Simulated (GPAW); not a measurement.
## NiO2 (P-3m1): G0W0 on several meshes in GPAW

How does the mesh move the gap of NiO2 (P-3m1)?

Main program and level: GPAW 26.7.0; LDA and many-body steps on it, plane waves.

Most raw output is cut from this account.

### 1. Set-up

It takes space group P-3m1 (No. 164, trigonal). Conventional cell: a = 2.799 Å, b = 2.799 Å, c = 4.618 Å, α = 90.00°, β = 90.00°, γ = 120.00°. Nearest to Ni lie 6 O at 1.88 Å. Nearest to O lie 3 Ni at 1.88 Å. Farther neighbours and most contacts between anions are not listed.

Coordinates:

```
Ni O
1.0
     2.79878    0.00000    0.00000
    -1.39939    2.42382    0.00000
     0.00000    0.00000    4.61827
Ni O
1 2
Direct
  0.00000 0.00000 0.50000
  0.66667 0.33333 0.70604
  0.33333 0.66667 0.29396
```

The cell and positions are those that the Materials Project relaxed with its own functionals (PBE, PBE+U or r2SCAN), kept fixed.

### 2. Empty states on the mesh, 6×6×4 mesh, 153 bands

This step: GPAW 26.7.0; DFT, LDA, plane waves, PAW.

The sums over transitions need many empty states on a uniform mesh; this step solves for them.

Contents of run.py:

```python
import json
import numpy as np
from gpaw.mpi import world
from gpaw import GPAW

calc = GPAW('gs.gpw').fixed_density(kpts={'size': (6, 6, 4), 'gamma': True},
    parallel={'domain': 1, 'band': 1},
    txt='nscf.txt')
calc.diagonalize_full_hamiltonian(nbands=153)
calc.write('full.gpw', mode='all')
res = {}
kpts = calc.get_ibz_k_points()
res['kpts'] = kpts
res['eigenvalues'] = [calc.get_eigenvalues(kpt=k) for k in range(len(kpts))]
res['n_electrons'] = calc.get_number_of_electrons()

if world.rank == 0:
    with open('result.json', 'w') as f:
        json.dump(res, f, default=lambda x: x.tolist())
```

Run with:

```bash
$ mpirun -n 4 gpaw python run.py
```

Elapsed: 9.5 s, on 4 MPI ranks of Intel Xeon Platinum 8375C at 2.90GHz (Ice Lake), shared host; peak memory 1.2 GiB; 37 s of CPU time.

This step gave:

| Property | Result |
| --- | --- |
| gap | 0.9972 eV |
| k of the valence top | 0.1667, 0, 0.5 |
| k of the conduction bottom | 0.3333, 0, 0.25 |
| least direct gap | 1.412 eV |
| k points computed | 24 |
| lowest point of the top converged band, above the valence top | 145.9721 eV |

On this mesh the gap is 0.997 eV.

### 3. 6×6×4

G0W0 replaces the xc potential by the self-energy, built once from these orbitals. Only a window of levels is corrected, while the sums run over the empty bands that the input names.

This step: G0W0 on LDA, plane waves, PAW.

Contents of run.py:

```python
import json
import numpy as np
from gpaw.mpi import world
from gpaw.response.g0w0 import G0W0

gw = G0W0('full.gpw',
    filename='gw',
    kpts=[0, 6, 12],
    bands=(12, 16),
    ecut=96,
    nbands=66,
    integrate_gamma='WS',
    ppa=True)
gw.calculate()
res = {mode: {k: v for k, v in r.items() if k != 'sigma_eskwn'}
       for mode, r in gw.all_results.items()}

if world.rank == 0:
    with open('result.json', 'w') as f:
        json.dump(res, f, default=lambda x: x.tolist())
```

Run with:

```bash
$ mpirun -n 4 gpaw python run.py
```

Elapsed: 49 s, on 4 MPI ranks; peak memory 1.4 GiB; 3.3 min of CPU time.

This step gave:

* G0W0 gap on the points computed: 2.039 eV
* least direct G0W0 gap on the computed points: 2.453 eV
* Z at the valence top: 0.7007
* Z at the conduction bottom: 0.7123
* starting gap on the mesh: 0.9972 eV
* k of the valence top: 0.1667, 0, 0.5
* k of the conduction bottom: 0.3333, 0, 0.25

The gap on the mesh goes from 1.00 eV to 2.04 eV, a correction of +1.04 eV.

### 4. Empty states on the mesh, 3×3×2 mesh, 76 bands

This step: DFT, LDA, plane waves, PAW.

Contents of run.py:

```python
import json
import numpy as np
from gpaw.mpi import world
from gpaw import GPAW

calc = GPAW('gs.gpw').fixed_density(kpts={'size': (3, 3, 2), 'gamma': True},
    parallel={'domain': 1, 'band': 1},
    txt='nscf.txt')
calc.diagonalize_full_hamiltonian(nbands=76)
calc.write('full.gpw', mode='all')
res = {}
kpts = calc.get_ibz_k_points()
res['kpts'] = kpts
res['eigenvalues'] = [calc.get_eigenvalues(kpt=k) for k in range(len(kpts))]
res['n_electrons'] = calc.get_number_of_electrons()

if world.rank == 0:
    with open('result.json', 'w') as f:
        json.dump(res, f, default=lambda x: x.tolist())
```

Run with:

```bash
$ mpirun -n 4 gpaw python run.py
```

It took 5.1 s on 4 MPI ranks; peak memory 0.94 GiB; 19 s of CPU time.

Numbers from this step:

- gap: 1.226 eV
- k of the valence top: 0, 0, 0.5
- k of the conduction bottom: 0.3333, 0, 0.5
- least direct gap: 1.757 eV
- k points computed: 6
- lowest point of the top converged band, above the valence top: 84.3674 eV

On this mesh the gap is 1.226 eV.

### 5. 3×3×2

This step: G0W0 on LDA, plane waves, PAW.

Contents of run.py:

```python
import json
import numpy as np
from gpaw.mpi import world
from gpaw.response.g0w0 import G0W0

gw = G0W0('full.gpw',
    filename='gw',
    kpts=[0, 1, 3],
    bands=(12, 16),
    ecut=96,
    nbands=66,
    integrate_gamma='WS',
    ppa=True)
gw.calculate()
res = {mode: {k: v for k, v in r.items() if k != 'sigma_eskwn'}
       for mode, r in gw.all_results.items()}

if world.rank == 0:
    with open('result.json', 'w') as f:
        json.dump(res, f, default=lambda x: x.tolist())
```

Run with:

```bash
$ mpirun -n 4 gpaw python run.py
```

Run time: 6.4 s. Hardware: 4 MPI ranks; peak memory 1.1 GiB.

This step gave:

```yaml
g0w0_gap_on_the_points_computed: 2.430 eV
least_direct_g0w0_gap_on_the_computed_points: 2.916 eV
z_at_the_valence_top: 0.6915
z_at_the_conduction_bottom: 0.7067
starting_gap_on_the_mesh: 1.226 eV
k_of_the_valence_top: 0, 0, 0.5
k_of_the_conduction_bottom: 0.3333, 0, 0.5
```

Against G0W0 in GPAW (6×6×4 mesh, 66 bands, screening to 96 eV, Godby-Needs plasmon pole), the gap moves by +0.391 eV.

### 6. Side by side

Times are wall times on 4 MPI ranks of Intel Xeon Platinum 8375C at 2.90GHz (Ice Lake), shared host, good to a factor of about two.

```csv
run,mesh,bands,screening cutoff (eV),DFT gap (eV),gap on the mesh (eV),direct (eV),time
6×6×4,6×6×4,66,96,0.997,2.039,2.453,49 s
3×3×2,3×3×2,66,96,1.226,2.430,2.916,6.4 s
```

### 7. What came out

| Item | Value |
| --- | --- |
| 6×6×4 | 2.039 eV |
| 3×3×2 | 2.430 eV |
| known limits | not at the basis limit; no spin polarisation; d states lean on the start; coarse k mesh |

**Reading.** 3×3×2: +0.391 eV against 6×6×4, +0.229 eV of it in the start. Bands and cutoff are finite, so the gap is not at the basis limit. The miss can reach some tenths of an eV and take either sign; the mesh is an error of its own. These stock PAW sets were not made for GW. In the G0W0 runs levels were corrected at 3 k points alone, so a gap called «on the mesh» is the least over those, and an edge elsewhere would be missed. The 6×6×4 mesh is coarse for this cell, which bears on the long-range parts of exchange and screening. Mesh or cutoff lie under what a gap needs, so these runs test behaviour and cost; their gaps are not to be quoted. The runs have no spin polarisation. For a closed low-spin shell that is the natural state; where a d or f shell is open it is a constraint, and the gap is then not the crystal's own. With d states at the gap, one-shot GW leans hard on its start.

[Paths, hosts, dates, memory and timing lines, banners, echoed tables and standing remarks are left out of the program output.]

[Logs are printed without paths, hosts, clocks, repeated set-up lines and the standing remarks that a program may print on its own settings, such as how far it seeks lower states.]

[Runs of the session that timed out or met a known fault of the program may be left out.]

[Hosts, paths, dates, database ids (printed as entryN), source tags and the programs' standing remarks are cut or masked in the printed files.]
